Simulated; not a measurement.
# Tl_Ca (+1) in a 54-atom cell of CaO (Fm-3m)

How does the lattice of CaO (Fm-3m) respond to Tl_Ca at charge +1, and which states lie at the filling edge? The model is a cell of 54 host atoms with 1 Ca taken out and 1 Tl put in.

Main program and level: unnamed code; plane-wave PAW DFT, r2SCAN; relaxation and single points of a defect supercell at fixed charge in a uniform background.

## 1. Set-up

The cell holds 54 atoms: 26 Ca, 27 O and 1 Tl. Cell: a = 10.173 Å, b = 10.173 Å, c = 10.173 Å, α = 60.0°, β = 60.0°, γ = 60.0°. It derives from CaO (space group Fm-3m). Nearest the centre at fractional (0.667, 0.667, 0.333): Tl51 at 0.00 Å, O28 at 2.40 Å, O44 at 2.40 Å, O32 at 2.40 Å, O34 at 2.40 Å, O46 at 2.40 Å, O50 at 2.40 Å, Ca21 at 3.39 Å. The cell carries charge +1.

Structure file:

```xyz
54
Lattice="0.0000 7.1931 7.1931 7.1931 0.0000 7.1931 7.1931 7.1931 0.0000" Properties=species:S:1:pos:R:3 pbc="T T T"
Ca    0.0000    0.0000    0.0000
O     2.3977    2.3977    2.3977
Ca    2.3977    2.3977    0.0000
O     4.7954    4.7954    2.3977
Ca    4.7954    4.7954    0.0000
O     7.1931    7.1931    2.3977
Ca    2.3977    0.0000    2.3977
O     4.7954    2.3977    4.7954
Ca    4.7954    2.3977    2.3977
O     7.1931    4.7954    4.7954
Ca    7.1931    4.7954    2.3977
O     9.5908    7.1931    4.7954
Ca    4.7954    0.0000    4.7954
O     7.1931    2.3977    7.1931
Ca    7.1931    2.3977    4.7954
O     9.5908    4.7954    7.1931
Ca    9.5908    4.7954    4.7954
O    11.9885    7.1931    7.1931
Ca    0.0000    2.3977    2.3977
O     2.3977    4.7954    4.7954
Ca    2.3977    4.7954    2.3977
O     4.7954    7.1931    4.7954
Ca    4.7954    7.1931    2.3977
O     7.1931    9.5908    4.7954
Ca    2.3977    2.3977    4.7954
O     4.7954    4.7954    7.1931
Ca    4.7954    4.7954    4.7954
O     7.1931    7.1931    7.1931
Ca    7.1931    7.1931    4.7954
O     9.5908    9.5908    7.1931
Ca    4.7954    2.3977    7.1931
O     7.1931    4.7954    9.5908
Ca    7.1931    4.7954    7.1931
O     9.5908    7.1931    9.5908
Ca    9.5908    7.1931    7.1931
O    11.9885    9.5908    9.5908
Ca    0.0000    4.7954    4.7954
O     2.3977    7.1931    7.1931
Ca    2.3977    7.1931    4.7954
O     4.7954    9.5908    7.1931
Ca    4.7954    9.5908    4.7954
O     7.1931   11.9885    7.1931
Ca    2.3977    4.7954    7.1931
O     4.7954    7.1931    9.5908
Ca    4.7954    7.1931    7.1931
O     7.1931    9.5908    9.5908
Ca    7.1931    9.5908    7.1931
O     9.5908   11.9885    9.5908
Ca    4.7954    4.7954    9.5908
O     7.1931    7.1931   11.9885
Tl    7.1931    7.1931    9.5908
O     9.5908    9.5908   11.9885
Ca    9.5908    9.5908    9.5908
O    11.9885   11.9885   11.9885
```

The host's dielectric constants go in as inputs: 3.85 for the electrons alone, 16.67 with the ions, computed on the host (DFPT, PBEsol, on the r2SCAN cell), and a cell off the functional's own equilibrium shifts the ionic part.

The cell's shortest repeat is 10.2 Å.

## 2. Geometry, r2SCAN

Each atom starts 0.05 Å or so off its site in a random direction: a symmetric start keeps its symmetry, and would miss off-centre moves and Jahn–Teller distortions. Forces are taken at one point at (¼, ¼, ¼). The cell holds 1 electron fewer than the neutral one, with a uniform background that keeps it neutral on the whole.

qp1.relax/input.yaml reads:

```yaml
crystal:
  lattice:
    - [0.0, 2.39769239, 2.39769239]
    - [2.39769239, 0.0, 2.39769239]
    - [2.39769239, 2.39769239, 0.0]
  atoms:
    - { symbol: Ca, position: [0.0, 0.0, 0.0] }
    - { symbol: O, position: [0.5, 0.5, 0.5] }
  supercell: [3, 3, 3]
  defects: [{ substitution: { at: 50, symbol: Tl } }]
total_charge: 1
basis:
  ecutwfc: 500
  xc_grid: 2
hamiltonian:
  xc: r2scan
  pseudopotentials: { kind: paw, paw: { folder: soft_1 } }
kpoints:
  mp_grid: { grid: [1, 1, 1], shift: [0.25, 0.25, 0.25] }
scf:
  occupations: { method: fixed }
  max_iter: 100
output:
  forces: true
  charged_corrections: { epsilon: 3.85, static_epsilon: 16.67 }
relax:
  f_tol: 0.02
  max_steps: 80
  random_displacement: { amplitude: 0.05, seed: 5002 }
checkpoint:
  write: "../qp1.relax.run"
  compress: false
  write_wavefunctions: true
  write_every: 100000
```

The run is started by

```
> dft run input.yaml --threads 4 --pin off --max-ram 15073MiB --backend cpu --events-out ev --progress --plain --runs-dir out
```

Numbers of over 12 decimals in the logs are rounded to 6 here.

Output:

```text
[... repeated set-up lines and file paths are left out, and long positions are rounded to six places ...]
Engine: dft, aarch64-unknown-linux-gnu
Pseudopotentials: kind: paw
Pseudopotential: Ca, paw, valence charge 10, recommended cutoff 500 eV (meta_gga), soft_1/Ca.paw
Pseudopotential: O, paw, valence charge 6, recommended cutoff 500 eV (meta_gga), soft_1/O.paw
Pseudopotential: Tl, paw, valence charge 13, recommended cutoff 500 eV (meta_gga), soft_1/Tl.paw
Functional definition: r2SCAN
  parameter k0 = 0.174
  parameter k1 = 0.065
  parameter a1 = 4.9479
  exchange = r2scan_x(k0 = k0, k1 = k1, a1 = a1)
  correlation = r2scan_c
Crystal: 54 atoms, lattice volume = 744.345 Å³
Basis set: ecut = 500 eV, 18883 PW (Γ), exchange–correlation on 150×150×150 points (8 copies of the dense FFT grid, shifted against one another)
Bands: 271, of which v1, the nominal top of the filled ones, is band 217 counted from 1 (216 counted from 0)
Symmetry: 1 space group operations
k-points: 1
Non-local potential: Ca, projectors of the file, l = 0: 3, l = 1: 2, l = 2: 2
Non-local potential: O, projectors of the file, l = 0: 2, l = 1: 2, l = 2: 1
Non-local potential: Tl, projectors of the file, l = 0: 2, l = 1: 2, l = 2: 2, l = 3: 1
PAW form: soft (Blöchl's): semilocal exchange-correlation on the pseudo side does not see the compensation charge
PAW frozen core: Ca, regenerated for the run's functional (the file was generated under x = pbe(κ = 0.804, μ = 0.219515), c = pbe(β = 0.066725))
PAW frozen core: O, regenerated for the run's functional (the file was generated under x = pbe(κ = 0.804, μ = 0.219515), c = pbe(β = 0.066725))
PAW frozen core: Tl, regenerated for the run's functional (the file was generated under x = pbe(κ = 0.804, μ = 0.219515), c = pbe(β = 0.066725))
PAW one-centre angular grid: Ca, 302 points (default); XC on 160 Gauss nodes
PAW one-centre angular grid: O, 302 points (default); XC on 160 Gauss nodes
PAW one-centre angular grid: Tl, 590 points (default); XC on 160 Gauss nodes
Initial density: superposition of atomic densities (chi_scale 0.1, normalization cell, long waves kept (reshape's long-wave potential 0.11 eV rms))
Initial wavefunctions: pseudopotential atomic-orbital guess
Functional: x = r2scan, c = r2scan; τ floored in thin density (d = 2e-4 eV/Å³)
SCF iter   1: F=—  HF=-74288.836919 eV  |F-HF|=—  |Δ(HF+E_count)|=         —  Δρ=8.58e-2  dr2=5.36e1  dr2_τ=1.22e0  ethr=3.10e-3  ⟨swp⟩=11.0  Hψ=1151  notcnv=0  defer=52
preconditioner: auto → Resta (q_TF=auto, 2.494 Å⁻¹)  ε∞=3.2  [insulator: Δε(μ)=2.764 eV  Ē_g=18.096 eV  n_scr=180 (ndim 8)  ℏωp=26.6 eV  f_vac=0.000  ε∞_Penn≈3.2]
SCF iter   2: F=—  HF=-74282.220054 eV  |F-HF|=—  |Δ(HF+E_count)|=    6.62e0  Δρ=3.59e-2  dr2=1.13e1  dr2_τ=1.42e0  ethr=3.10e-3  ⟨swp⟩=4.0  Hψ=524  notcnv=0  defer=50
SCF iter   3: F=—  HF=-74281.712522 eV  |F-HF|=—  |Δ(HF+E_count)|=   5.08e-1  Δρ=1.80e-2  dr2=2.40e0  dr2_τ=2.02e-1  ethr=2.61e-3  ⟨swp⟩=2.0  Hψ=408  notcnv=0  defer=49
SCF iter   4: F=—  HF=-74282.416093 eV  |F-HF|=—  |Δ(HF+E_count)|=   7.04e-1  Δρ=8.05e-3  dr2=6.28e-1  dr2_τ=1.84e-2  ethr=5.54e-4  ⟨swp⟩=2.0  Hψ=294  notcnv=0  defer=51
SCF iter   5: F=—  HF=-74282.434477 eV  |F-HF|=—  |Δ(HF+E_count)|=   1.84e-2  Δρ=2.29e-3  dr2=4.35e-2  dr2_τ=2.28e-3  ethr=1.45e-4  ⟨swp⟩=5.0  Hψ=447  notcnv=0  defer=52
SCF iter   6: F=—  HF=-74282.431991 eV  |F-HF|=—  |Δ(HF+E_count)|=   2.49e-3  Δρ=7.72e-4  dr2=4.49e-3  dr2_τ=4.02e-4  ethr=1.00e-5  ⟨swp⟩=6.0  Hψ=512  notcnv=0  defer=52
SCF iter   7: F=—  HF=-74282.433131 eV  |F-HF|=—  |Δ(HF+E_count)|=   1.14e-3  Δρ=2.01e-4  dr2=2.31e-4  dr2_τ=2.91e-5  ethr=1.03e-6  ⟨swp⟩=2.0  Hψ=338  notcnv=0  defer=52
SCF iter   8: F=—  HF=-74282.433232 eV  |F-HF|=—  |Δ(HF+E_count)|=   1.01e-4  Δρ=1.14e-4  dr2=7.27e-5  dr2_τ=1.02e-5  ethr=5.32e-8  ⟨swp⟩=2.0  Hψ=336  notcnv=0  defer=52
SCF iter   9: F=-74282.433224 eV  HF=-74282.433225 eV  |F-HF|=1.50e-6  |Δ(HF+E_count)|=   6.24e-6  Δρ=2.98e-5  dr2=4.88e-6  dr2_τ=7.59e-7  ethr=2.30e-9  ⟨swp⟩=3.0  Hψ=832  notcnv=0
SCF 1 converged in 9 iterations: F = -74282.433224 eV  dr2 = 4.88e-6
  greatest PAW one-centre occupation: 0.995 electrons in one spin orbital (limit 2), on the Ca atom at site 20 (counted from 0), in its partial waves of l = 0
relax step   1: F+E_penalty+E_count = -74282.43322381 eV  Δ(F+E_penalty+E_count) = +0.000e0 eV  max|allowed force component| = 8.589e-1 eV/Å  Δτ_max = 0.0000 Å  (9 SCF iters, dr2 threshold 1.00e-5 eV, accepted)
[... the SCF cycles and remarks between the steps are left out from here to the last step ...]
relax step   2: F+E_penalty+E_count = -74281.95504736 eV  Δ(F+E_penalty+E_count) = +4.782e-1 eV  max|allowed force component| = 1.116e0 eV/Å  Δτ_max = 0.1613 Å  (7 SCF iters, dr2 threshold 4.61e-5 eV, rejected (line search))
relax step   3: F+E_penalty+E_count = -74283.04804846 eV  Δ(F+E_penalty+E_count) = -6.148e-1 eV  max|allowed force component| = 2.810e-2 eV/Å  Δτ_max = 0.0758 Å  (9 SCF iters, accepted)
relax step   4: F+E_penalty+E_count = -74283.04825062 eV  Δ(F+E_penalty+E_count) = -2.022e-4 eV  max|allowed force component| = 2.874e-2 eV/Å  Δτ_max = 0.0082 Å  (7 SCF iters, accepted)
SCF iter   1: F=—  HF=-74283.047157 eV  |F-HF|=—  |Δ(HF+E_count)|=         —  Δρ=3.65e-4  dr2=4.41e-4  dr2_τ=9.99e-3  ethr=1.25e-6  ⟨swp⟩=6.0  Hψ=699  notcnv=0  defer=51
SCF iter   2: F=—  HF=-74283.047239 eV  |F-HF|=—  |Δ(HF+E_count)|=   8.26e-5  Δρ=1.64e-4  dr2=9.38e-5  dr2_τ=1.42e-5  ethr=1.02e-7  ⟨swp⟩=2.0  Hψ=504  notcnv=0  defer=51
SCF iter   3: F=—  HF=-74283.048695 eV  |F-HF|=—  |Δ(HF+E_count)|=   1.46e-3  Δρ=5.29e-5  dr2=1.37e-5  dr2_τ=2.30e-6  ethr=2.16e-8  ⟨swp⟩=2.0  Hψ=403  notcnv=0  defer=47
SCF iter   4: F=—  HF=-74283.048699 eV  |F-HF|=—  |Δ(HF+E_count)|=   4.27e-6  Δρ=2.03e-5  dr2=2.13e-6  dr2_τ=3.64e-7  ethr=3.17e-9  ⟨swp⟩=2.0  Hψ=337  notcnv=0  defer=47
SCF iter   5: F=—  HF=-74283.048700 eV  |F-HF|=—  |Δ(HF+E_count)|=   1.04e-6  Δρ=5.45e-6  dr2=1.50e-7  dr2_τ=2.81e-8  ethr=4.90e-10  ⟨swp⟩=2.0  Hψ=337  notcnv=0  defer=47
SCF iter   6: F=-74283.048700 eV  HF=-74283.048700 eV  |F-HF|=3.47e-8  |Δ(HF+E_count)|=   1.08e-7  Δρ=3.31e-6  dr2=6.34e-8  dr2_τ=7.90e-9  ethr=2.30e-11  ⟨swp⟩=4.0  Hψ=789  notcnv=0
SCF 5 converged in 6 iterations: F = -74283.048700 eV  dr2 = 6.34e-8
relax step   5: F+E_penalty+E_count = -74283.04870030 eV  Δ(F+E_penalty+E_count) = -4.497e-4 eV  max|allowed force component| = 8.234e-3 eV/Å  Δτ_max = 0.0064 Å  (6 SCF iters, accepted)
NSCF: frozen V_eff on 1 k-points
the band table was solved once a step of the walk had ended and its energy, with any forces and stress, was formed, with the checks that follow a solve (1250 applications of the Hamiltonian). They found nothing against the state; [...]
iter 1 solved again at ethr=1.46e-11 eV; its pass at ethr=3.10e-3 eV (dr2=6.32e-8 eV) is discarded
SCF iter   1: F=—  HF=-74283.048700 eV  |F-HF|=—  |Δ(HF+E_count)|=         —  Δρ=3.31e-6  dr2=6.33e-8  dr2_τ=7.90e-9  ethr=1.46e-11  ⟨swp⟩=1.0  Hψ=753  notcnv=0
SCF iter   2: F=-74283.048700 eV  HF=-74283.048700 eV  |F-HF|=3.16e-9  |Δ(HF+E_count)|=  4.66e-10  Δρ=1.55e-6  dr2=1.30e-8  dr2_τ=3.25e-9  ethr=1.46e-11  ⟨swp⟩=4.0  Hψ=631  notcnv=0
SCF 6 converged in 2 iterations: F = -74283.048700 eV  dr2 = 1.30e-8
NSCF: frozen V_eff on 1 k-points
the band table was solved once a step of the walk had ended and its energy, with any forces and stress, was formed, with the checks that follow a solve (880 applications of the Hamiltonian). They found nothing against the state; [...]
SCF converged after 2 iterations
Free energy (F): -74283.048700 eV
Harris-Foulkes:  -74283.048700 eV  (|F-HF|=3.16e-9)
Internal energy: -74283.048700 eV  (E = F + TS)
E sigma→0 (E₀):  -74283.048700 eV
Fermi energy:    7.496968 eV
--- Per-component energies (eV) ---
  E_band       = -2884.473202
  E_kinetic    = 11518.422216
  E_local      = -24037.097627  (includes V_loc(G=0)·N_el)
  E_nonlocal   = 4043.066414
  E_hartree    = 8014.929602
  E_xc         = -5434.005371
  E_vxc        = -7626.083477  (∫ρ·V_xc dr)
  E_paw        = -37316.924132  (= ΣΔE_a)
  E_vpaw       = -3282.453635  (= ΣTr[D̂ρ^β])
  E_aug_tail   = 0.007178  (compensation charges beyond the density's cutoff)
  E_vtau       = 469.806332  (kinetic-family band-sum trace: ∫τ·v_τ [+ j·A + Jᵃ·Aᵃ] dr)
  E_ewald      = -31065.886819
  E_core_change = -5.560161  (= ΣΔE_core)
  E_smearing   = -0.000000  (= −TS)
  E_closure    = -0.000000  (closes the sum)
  E_deformation_potential = 19.351494  (in the stress; not in F)
  Σ components = -74283.048700   (vs F -74283.048700, Δ=0.00e0)
--- Forces (eV/Å), atoms counted from 1 ---
  atom   1  Ca     0.00099617    -0.00147164     0.00042976
  atom   2  O      0.00085927    -0.00006988    -0.00007366
  [... 25 atoms left out ...]
  atom  28  O      0.00207574    -0.00432251     0.00028981
  [... 3 atoms left out ...]
  atom  32  O     -0.00802545     0.00023850    -0.00341892
  atom  33  Ca    -0.00060508    -0.00176781    -0.00076462
  atom  34  O      0.00010246     0.00732288    -0.00195610
  atom  35  Ca     0.00119336     0.00013627    -0.00102385
  [... 8 atoms left out ...]
  atom  44  O     -0.00005536    -0.00867391     0.00235184
  atom  45  Ca     0.00061195    -0.00114248     0.00020618
  atom  46  O      0.00796911    -0.00078800     0.00362179
  [... 3 atoms left out ...]
  atom  50  O     -0.00207487     0.00300415    -0.00053924
  atom  51  Tl     0.00068022    -0.00012139    -0.00032646
  [... 3 atoms left out ...]
  max |Σ_I F_I| component: 2.32e-2 eV/Å
--- Charged-cell corrections in eV (Makov–Payne, q = +1.000 e, ε = 16.670) ---
  F (periodic)     = -74283.048700  (uncorrected; the corrections below are reported, never added to it)
  E_corr1          = +0.137647  (monopole, q²α_M/2εL)
  F Makov-Payne    = -74282.911053  (F + E_corr1; no measured alignment; for a localised charge, not one spread in a band: unchecked)
  no potential alignment in this run, which stands beside a crystal: run the host's input off dft write-host-input, and read the two finished runs by dft place-levels (neither reads a slab, a wire or a sheet, whose cell leaves a vacuum)
--- Band table (eV) ---
  k-point 0: bands = ["-31.4569", "-31.4187", "-31.4122", "-31.4120", [... 263 left out ...] "15.8822", "16.0524", "16.0524", "16.0536"]
--- Relaxed structure (5 steps of the walk, 4 accepted, 0 SCFs on fresh bases) ---
  F+E_penalty+E_count = -74283.04870030 eV   max|allowed force component| = 8.234e-3 eV/Å
  atoms:
    - { symbol: Ca, position: [0.000605, 0.000956, -0.001051] }
    - { symbol: O, position: [0.166523, 0.166884, 0.166254] }
    [... 25 atoms left out ...]
    - { symbol: O, position: [0.502343, 0.502589, 0.497163] }
    [... 3 atoms left out ...]
    - { symbol: O, position: [0.502250, 0.830815, 0.169134] }
    - { symbol: Ca, position: [0.331474, 0.666774, 0.333209] }
    - { symbol: O, position: [0.502544, 0.831106, 0.497352] }
    - { symbol: Ca, position: [0.331514, 0.666845, 0.668200] }
    [... 8 atoms left out ...]
    - { symbol: O, position: [0.830401, 0.502548, 0.169182] }
    - { symbol: Ca, position: [0.666409, 0.331800, 0.333206] }
    - { symbol: O, position: [0.830704, 0.502836, 0.497420] }
    [... 3 atoms left out ...]
    - { symbol: O, position: [0.830603, 0.831078, 0.169372] }
    - { symbol: Tl, position: [0.666485, 0.666824, 0.333264] }
    [... 3 atoms left out ...]
```

Run time: 97 s. Hardware: 4 threads of Arm Neoverse V1, shared host; peak memory 1.9 GiB.

Relaxation path:

```tsv
step	energy less that of the first step (eV)	largest force component (eV/Å)
1	0.0000	0.8589
2	0.4782	1.1158
3	-0.6148	0.0281
4	-0.6150	0.0287
5	-0.6155	0.0082
```

Relaxation step 2 was tried and not accepted.

The atoms that moved most (Å, from the sites as typed, ahead of the random displacement, the mean shift of all atoms taken out):

```tsv
atom	dx	dy	dz	length
O34	-0.036	0.001	0.003	0.036
O32	-0.001	0.036	-0.002	0.036
O28	-0.003	-0.002	0.036	0.036
O44	0.036	-0.001	-0.003	0.036
O50	0.003	0.002	-0.036	0.036
O46	0.001	-0.036	0.002	0.036
Ca45	-0.013	-0.001	-0.013	0.018
Ca39	0.013	0.001	0.013	0.018
```

The largest force component ends at 0.0082 eV/Å, within the tolerance of 0.02 eV/Å. The energy fell by 0.62 eV, counted from the randomly displaced start.

Neighbours of Tl51 at the end:

```tsv
atom	distance (Å)
O44	2.362
O32	2.362
O34	2.362
O50	2.362
O46	2.362
O28	2.362
Ca13	3.407
Ca35	3.407
Ca47	3.408
Ca37	3.408
Ca9	3.408
Ca21	3.408
Ca53	3.408
Ca49	3.408
Ca15	3.408
Ca33	3.408
```

(Continued in part 2 of 2.)

[Logs are printed without paths, hosts, clocks, repeated set-up lines and the standing remarks that a program may print on its own settings, such as how far it seeks lower states.]

[Hosts, paths, dates, database ids (printed as entryN), source tags and the programs' standing remarks are cut or masked in the printed files.]

[A defect's name tells the site on which it was built; relaxed atoms can leave that site.]

[For some hosts the program warned that the k-mesh of the response run may be too coarse for force constants and the static dielectric constant; such warnings are not shown here.]
